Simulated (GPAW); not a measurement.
# BaO: what the settings do to the optical spectrum

Aim: to see which settings the spectrum of BaO depends on, and what each costs. The cell comes from an older database entry, whose edges can differ from later determinations, mostly by under a per cent.

Method: DFT, PBE, plane-wave PAW (GPAW data sets), scalar-relativistic, RPA, optical limit, in GPAW 26.7.0.

The database entry behind the starting cell differs from later determinations by our own check (about 0.7 % short), so it need not match the best structure at ambient conditions.

**1. Starting point**

The structure is cubic, space group Fm-3m (No. 225). Conventional cell: a = 5.500 Å, b = 5.500 Å, c = 5.500 Å, α = 90.00°, β = 90.00°, γ = 90.00°. Nearest to Ba lie 6 O at 2.75 Å. Nearest to O lie 6 Ba at 2.75 Å. Farther neighbours and most contacts between anions are not listed.

As a file:

```xyz
2
Lattice="0.0000 2.7500 2.7500 2.7500 0.0000 2.7500 2.7500 2.7500 0.0000" Properties=species:S:1:pos:R:3 pbc="T T T"
Ba    0.0000    0.0000    0.0000
O     2.7500    2.7500    2.7500
```

**2. Bands for the response**

At the fixed density, many empty bands are solved on the mesh of the response, since the spectrum sums over them.

This step: DFT, PBE, plane-wave PAW (GPAW data sets), scalar-relativistic, bands at fixed density (GPAW 26.7.0).

Input file nscf.py:

```python
from ase.dft.bandgap import bandgap
from gpaw import GPAW, FermiDirac

calc = GPAW('gs.gpw').fixed_density(kpts={'size': (11, 11, 11), 'gamma': True}, nbands=46, convergence={'bands': 40},
                                    occupations=FermiDirac(0.001), txt='nscf.txt')
print('gap (eV)', bandgap(calc, output=None)[0])
print('direct gap (eV)', bandgap(calc, direct=True, output=None)[0])
print('top band over the Fermi level (eV)', min(calc.get_eigenvalues(kpt=k)[39] for k in range(len(calc.get_ibz_k_points()))) - calc.get_fermi_level())
calc.write('full.gpw', mode='all')
```

Started as:

```sh
$ OMP_NUM_THREADS=1 python nscf.py
```

Numbers of over 12 decimals in the logs are rounded to 6 here.

Log:

```text
Diagonalizing LCAO Hamiltonian
Converting LCAO to pw mode
convergence criteria:
- Maximum integral of absolute [eigenst]ate change: 4e-08 eV^2 / valence electron
maximum number of iterations: 150

SCF iterations
|iter     |      energy | eigst |  dens |
|iter:   1||             | +3.80 |       |
|iter:   2||             | +2.51 |       |
|iter:   3||             | +1.50 |       |
[...]
|iter:  11||             | -6.17 |       |
|iter:  12||             | -6.93 |       |
|iter:  13||             | -7.51c|       |
SCF steps: 13
  __  _  _
 | _ |_)|_||  |
 |__||  | ||/\| - 26.7.0

Versions:
  Python: 3.12.14
  ASE:    3.29.0
  Numpy:  2.5.5
  Scipy:  1.18.1
  Libxc:  7.0.0

Input parameters:
  mode=PW(ecut=500.0),
  convergence={'bands': 40},
  gpts=array([21, 21, 21]),
  kpts=MonkhorstPack(size=(11, 11, 11), gamma=True),
  maxiter=150,
  nbands=46,
  occupations=Occupations(name='fermi-dirac', width=0.001, fixmagmom=False),
  parallel={},
  xc=XC(name='PBE')

--- standard output ---
gap (eV) 1.979294
direct gap (eV) 2.067425
top band over the Fermi level (eV) 38.340307
```

Elapsed: 80 s, on 1 thread of Arm Neoverse V1, shared host; peak memory 0.19 GiB.

Read-outs, printed or worked out from the files:

- gap on the k-mesh: 1.979 eV
- direct gap on the mesh: 2.067 eV

**3. Dielectric function, RPA**

Local fields let the induced charge screen the field inside the cell, which as a rule lowers ε, most along directions where the density is uneven.

This step: DFT, PBE, plane-wave PAW (GPAW data sets), scalar-relativistic, RPA, optical limit (GPAW 26.7.0).

Input file df.py:

```python
from gpaw.response.df import DielectricFunction

df = DielectricFunction('full.gpw', frequencies={'type': 'nonlinear', 'domega0': 0.03, 'omega2': 8},
                        ecut=50,
                        eta=0.15,
                        nbands=40,
                        txt='df.txt')
for direction in ['x']:
    df.get_dielectric_function(xc='RPA', direction=direction, filename=f'df_{direction}.csv')
```

Started as:

```sh
$ OMP_NUM_THREADS=1 python df.py
```

Log:

```text
Using integrator: PointIntegrator
NonLinearFrequencyDescriptor(from 0.000 to 70.275 eV, 506 points)
Nonperiodic BCs:  [False False False]
Using integrator: PointIntegrator
NonLinearFrequencyDescriptor(from 0.000 to 70.275 eV, 506 points)
Nonperiodic BCs:  [False False False]

Calculating chi0 body with:
    Ground state adapter containing:
    Number of spins: 1
    Number of kpoints: 1331
    Number of irreducible kpoints: 56
    Number of completely occupied states: 8
    Number of partially occupied states: 8

    Linear response parametrization:
    q_c: [0.0, 0.0, 0.0]
[...]
Calculating chi0 optical extensions with:
    Ground state adapter containing:
    Number of spins: 1
    Number of kpoints: 1331
    Number of irreducible kpoints: 56
    Number of completely occupied states: 8
    Number of partially occupied states: 8

    Linear response parametrization:
    Number of frequency points: 506
    Planewave cutoff: 50.0
    Number of bands: 40
    Number of planewaves: 27
    Broadening (eta): 0.15
Integrating chi0 head and wings.

Symmetries of q_c:
    Direct symmetries (Uq -> q): 48
    Indirect symmetries (TUq -> q): 0
In total 48 allowed symmetries.

56 groups of equivalent kpoints. 95.792637% reduction.

Integral kind: spectral function wings
```

Elapsed: 11 s, on 1 thread; peak memory 0.24 GiB.

Read-outs, printed or worked out from the files:

```
electronic dielectric constant ε∞, mean over x, y and z (by symmetry where fewer were run) : 4.091
main peak of Im epsilon, first axis                                                        : 7.608 eV
centre of weight of the strongest loss peak in the window                                  : 10.90 eV
```

Values under the direct gap are tails of Lorentzian lines. Table of Im ε, E ∥ x by photon energy; read off at these points:

| photon energy (eV) | Im ε, E ∥ x |
| --- | --- |
| 0.000 | 0 |
| 0.250 | 0.00642 |
| 0.500 | 0.0132 |
| 0.750 | 0.0208 |
| 1.000 | 0.0300 |
| 1.250 | 0.0422 |
| 1.500 | 0.0605 |
| 1.750 | 0.0950 |
| 2.000 | 0.200 |
| 2.250 | 0.397 |
| 2.500 | 0.779 |
| 2.750 | 0.716 |
| 3.000 | 0.862 |
| 3.250 | 0.916 |
| 3.500 | 0.806 |
| 3.750 | 0.962 |
| 4.000 | 1.21 |
| 4.250 | 1.01 |
| 4.500 | 1.64 |
| 4.750 | 1.63 |
| 5.000 | 1.82 |
| 5.250 | 2.29 |
| 5.500 | 2.13 |
| 5.750 | 2.71 |
| 6.000 | 3.12 |
| 6.250 | 3.93 |
| 6.500 | 4.45 |
| 6.656 | 4.86 |
| 6.750 | 4.53 |
| 7.000 | 4.23 |
| 7.250 | 4.61 |
| 7.500 | 5.53 |
| 7.612 | 5.80 |
| 7.750 | 5.62 |
| 8.000 | 5.20 |
| 8.250 | 3.82 |
| 8.454 | 4.32 |
| 8.500 | 4.22 |
| 8.750 | 3.66 |
| 9.000 | 3.47 |
| 9.250 | 3.34 |
| 9.500 | 2.87 |
| 9.750 | 2.46 |
| 10.000 | 2.14 |
| 10.250 | 1.61 |
| 10.500 | 1.38 |
| 10.750 | 1.02 |
| 11.000 | 0.971 |
| 11.250 | 0.751 |
| 11.500 | 0.659 |
| 11.750 | 0.729 |
| 12.000 | 0.976 |
| 12.250 | 1.35 |
| 12.500 | 1.27 |
| 12.750 | 0.970 |
| 13.000 | 1.23 |
| 13.169 | 1.53 |
| 13.250 | 1.43 |
| 13.500 | 1.23 |
| 13.750 | 1.18 |

The most distinct maxima of the Im ε, E ∥ x lie at 6.66, 7.61 and 13.17 eV, the highest at 7.61 eV. 

**4. Scissors of 0.4 eV**

The gap is opened by hand; the transitions move up and the static response falls.

Edit df.py of step 3 so:

```diff
@@ -6,2 +6,3 @@
                         nbands=40,
+                        eshift=0.4,
                         txt='df.txt')
```

Started as:

```sh
$ OMP_NUM_THREADS=1 python df.py
```

Log:

```text
Using integrator: PointIntegrator
NonLinearFrequencyDescriptor(from 0.000 to 70.275 eV, 506 points)
Nonperiodic BCs:  [False False False]
Using integrator: PointIntegrator
NonLinearFrequencyDescriptor(from 0.000 to 70.275 eV, 506 points)
Nonperiodic BCs:  [False False False]

Calculating chi0 body with:
    Ground state adapter containing:
    Number of spins: 1
    Number of kpoints: 1331
    Number of irreducible kpoints: 56
    Number of completely occupied states: 8
    Number of partially occupied states: 8

    Linear response parametrization:
    q_c: [0.0, 0.0, 0.0]
[...]
Calculating chi0 optical extensions with:
    Ground state adapter containing:
    Number of spins: 1
    Number of kpoints: 1331
    Number of irreducible kpoints: 56
    Number of completely occupied states: 8
    Number of partially occupied states: 8

    Linear response parametrization:
    Number of frequency points: 506
    Planewave cutoff: 50.0
    Number of bands: 40
    Number of planewaves: 27
    Broadening (eta): 0.15
Integrating chi0 head and wings.

Symmetries of q_c:
    Direct symmetries (Uq -> q): 48
    Indirect symmetries (TUq -> q): 0
In total 48 allowed symmetries.

56 groups of equivalent kpoints. 95.792637% reduction.

Integral kind: spectral function wings
```

The job ended after 11 s (1 thread; peak memory 0.24 GiB).

Read-outs, printed or worked out from the files:

```
electronic dielectric constant ε∞, mean over x, y and z (by symmetry where fewer were run) : 3.932
main peak of Im epsilon, first axis                                                        : 8.003 eV
```

The runs together. Table of Im ε by photon energy; read off at these points:

| photon energy (eV) | base run | scissors of 0.4 eV |
| --- | --- | --- |
| 0.00 | 0 | 0 |
| 0.50 | 0.0132 | 0.00996 |
| 1.00 | 0.0300 | 0.0217 |
| 1.50 | 0.0605 | 0.0389 |
| 2.00 | 0.200 | 0.0748 |
| 2.50 | 0.779 | 0.302 |
| 3.00 | 0.862 | 0.895 |
| 3.50 | 0.806 | 0.949 |
| 4.00 | 1.21 | 0.797 |
| 4.50 | 1.64 | 1.09 |
| 5.00 | 1.82 | 1.78 |
| 5.50 | 2.13 | 2.10 |
| 6.00 | 3.12 | 2.34 |
| 6.50 | 4.45 | 3.25 |
| 6.66 | 4.85 | 3.97 |
| 7.00 | 4.23 | 4.76 |
| 7.50 | 5.53 | 4.43 |
| 7.61 | 5.80 | 4.60 |
| 8.00 | 5.20 | 5.78 |
| 8.50 | 4.22 | 4.45 |
| 9.00 | 3.47 | 3.96 |
| 9.50 | 2.87 | 3.54 |
| 10.00 | 2.14 | 2.63 |
| 10.50 | 1.38 | 1.83 |
| 11.00 | 0.971 | 1.22 |
| 11.50 | 0.659 | 0.897 |
| 12.00 | 0.976 | 0.661 |
| 12.50 | 1.27 | 1.16 |
| 13.00 | 1.23 | 1.13 |
| 13.17 | 1.52 | 0.966 |
| 13.50 | 1.23 | 1.48 |

ε∞ goes from 4.09 to 3.93 and the main peak goes from 7.61 to 8.00 eV, at about the same cost with the bands' step included (this step alone took 11 s, against 11 s).

**5. Scissors of 0.8 eV**

A scissors shift moves all empty bands up rigidly, as a cheap stand-in for the quasiparticle correction.

Edit df.py of step 4 so:

```diff
@@ -6,3 +6,3 @@
                         nbands=40,
-                        eshift=0.4,
+                        eshift=0.8,
                         txt='df.txt')
```

Started as:

```sh
$ OMP_NUM_THREADS=1 python df.py
```

Log:

```text
Using integrator: PointIntegrator
NonLinearFrequencyDescriptor(from 0.000 to 70.275 eV, 506 points)
Nonperiodic BCs:  [False False False]
Using integrator: PointIntegrator
NonLinearFrequencyDescriptor(from 0.000 to 70.275 eV, 506 points)
Nonperiodic BCs:  [False False False]

Calculating chi0 body with:
    Ground state adapter containing:
    Number of spins: 1
    Number of kpoints: 1331
    Number of irreducible kpoints: 56
    Number of completely occupied states: 8
    Number of partially occupied states: 8

    Linear response parametrization:
    q_c: [0.0, 0.0, 0.0]
[...]
Calculating chi0 optical extensions with:
    Ground state adapter containing:
    Number of spins: 1
    Number of kpoints: 1331
    Number of irreducible kpoints: 56
    Number of completely occupied states: 8
    Number of partially occupied states: 8

    Linear response parametrization:
    Number of frequency points: 506
    Planewave cutoff: 50.0
    Number of bands: 40
    Number of planewaves: 27
    Broadening (eta): 0.15
Integrating chi0 head and wings.

Symmetries of q_c:
    Direct symmetries (Uq -> q): 48
    Indirect symmetries (TUq -> q): 0
In total 48 allowed symmetries.

56 groups of equivalent kpoints. 95.792637% reduction.

Integral kind: spectral function wings
```

It took 11 s on 1 thread; peak memory 0.24 GiB.

This step gave:

- electronic dielectric constant ε∞, mean over x, y and z (by symmetry where fewer were run): 3.792
- main peak of Im epsilon, first axis: 8.402 eV

The runs together. Table of Im ε by photon energy; read off at these points:

| photon energy (eV) | base run | scissors of 0.8 eV |
| --- | --- | --- |
| 0.00 | 0 | 0 |
| 0.50 | 0.0132 | 0.00783 |
| 1.00 | 0.0300 | 0.0167 |
| 1.50 | 0.0605 | 0.0282 |
| 2.00 | 0.200 | 0.0467 |
| 2.50 | 0.779 | 0.0918 |
| 3.00 | 0.862 | 0.383 |
| 3.50 | 0.806 | 0.810 |
| 4.00 | 1.21 | 0.938 |
| 4.50 | 1.64 | 0.884 |
| 5.00 | 1.82 | 1.01 |
| 5.50 | 2.13 | 1.70 |
| 6.00 | 3.12 | 2.30 |
| 6.50 | 4.45 | 2.55 |
| 6.66 | 4.85 | 3.18 |
| 7.00 | 4.23 | 3.71 |
| 7.50 | 5.53 | 4.78 |
| 7.61 | 5.80 | 4.24 |
| 8.00 | 5.20 | 4.59 |
| 8.39 | 4.26 | 5.82 |
| 8.50 | 4.22 | 5.68 |
| 9.00 | 3.47 | 3.88 |
| 9.50 | 2.87 | 3.76 |
| 10.00 | 2.14 | 3.43 |
| 10.50 | 1.38 | 2.50 |
| 11.00 | 0.971 | 1.67 |
| 11.50 | 0.659 | 1.07 |
| 12.00 | 0.976 | 0.799 |
| 12.50 | 1.27 | 0.701 |
| 13.00 | 1.23 | 1.31 |
| 13.17 | 1.52 | 1.36 |
| 13.50 | 1.23 | 1.01 |

ε∞ goes from 4.09 to 3.79 and the main peak goes from 7.61 to 8.40 eV, at about the same cost with the bands' step included (this step alone took 11 s, against 11 s).

**6. Scissors of 1.2 eV**

Edit df.py of step 5 so:

```diff
@@ -6,3 +6,3 @@
                         nbands=40,
-                        eshift=0.8,
+                        eshift=1.2,
                         txt='df.txt')
```

Started as:

```sh
$ OMP_NUM_THREADS=1 python df.py
```

Log:

```text
Using integrator: PointIntegrator
NonLinearFrequencyDescriptor(from 0.000 to 70.275 eV, 506 points)
Nonperiodic BCs:  [False False False]
Using integrator: PointIntegrator
NonLinearFrequencyDescriptor(from 0.000 to 70.275 eV, 506 points)
Nonperiodic BCs:  [False False False]

Calculating chi0 body with:
    Ground state adapter containing:
    Number of spins: 1
    Number of kpoints: 1331
    Number of irreducible kpoints: 56
    Number of completely occupied states: 8
    Number of partially occupied states: 8

    Linear response parametrization:
    q_c: [0.0, 0.0, 0.0]
[...]
Calculating chi0 optical extensions with:
    Ground state adapter containing:
    Number of spins: 1
    Number of kpoints: 1331
    Number of irreducible kpoints: 56
    Number of completely occupied states: 8
    Number of partially occupied states: 8

    Linear response parametrization:
    Number of frequency points: 506
    Planewave cutoff: 50.0
    Number of bands: 40
    Number of planewaves: 27
    Broadening (eta): 0.15
Integrating chi0 head and wings.

Symmetries of q_c:
    Direct symmetries (Uq -> q): 48
    Indirect symmetries (TUq -> q): 0
In total 48 allowed symmetries.

56 groups of equivalent kpoints. 95.792637% reduction.

Integral kind: spectral function wings
```

It took 11 s on 1 thread; peak memory 0.24 GiB.

This step gave:

| Quantity | Value |
| --- | --- |
| electronic dielectric constant ε∞, mean over x, y and z (by symmetry where fewer were run) | 3.669 |
| main peak of Im epsilon, first axis | 8.805 eV |

The runs together. The Im ε by photon energy; read off at these points:

| photon energy (eV) | base run | scissors of 1.2 eV |
| --- | --- | --- |
| 0.00 | 0 | 0 |
| 0.50 | 0.0132 | 0.00633 |
| 1.00 | 0.0300 | 0.0133 |
| 1.50 | 0.0605 | 0.0218 |
| 2.00 | 0.200 | 0.0337 |
| 2.50 | 0.779 | 0.0544 |
| 3.00 | 0.862 | 0.115 |
| 3.50 | 0.806 | 0.438 |
| 4.00 | 1.21 | 0.677 |
| 4.50 | 1.64 | 0.925 |
| 5.00 | 1.82 | 1.08 |
| 5.50 | 2.13 | 1.07 |
| 6.00 | 3.12 | 1.60 |
| 6.50 | 4.45 | 2.22 |
| 6.66 | 4.85 | 2.11 |
| 7.00 | 4.23 | 2.93 |
| 7.50 | 5.53 | 4.13 |
| 7.61 | 5.80 | 4.34 |
| 8.00 | 5.20 | 4.31 |
| 8.50 | 4.22 | 4.69 |
| 8.83 | 3.50 | 5.78 |
| 9.00 | 3.47 | 5.66 |
| 9.50 | 2.87 | 3.95 |
| 10.00 | 2.14 | 3.57 |
| 10.50 | 1.38 | 3.26 |
| 11.00 | 0.971 | 2.45 |
| 11.50 | 0.659 | 1.57 |
| 12.00 | 0.976 | 1.01 |
| 12.50 | 1.27 | 0.725 |
| 13.00 | 1.23 | 0.766 |
| 13.17 | 1.52 | 0.933 |
| 13.50 | 1.23 | 1.37 |

ε∞ goes from 4.09 to 3.67 and the main peak goes from 7.61 to 8.80 eV, at about the same cost with the bands' step included (this step alone took 11 s, against 11 s).

(Continued in part 2 of 2.)

[Machine, clock and banner lines and Python warnings are left out of the logs.]

[Logs are printed without paths, hosts, clocks, repeated set-up lines and the standing remarks that a program may print on its own settings, such as how far it seeks lower states.]

[Hosts, paths, dates, database ids (printed as entryN), source tags and the programs' standing remarks are cut or masked in the printed files.]
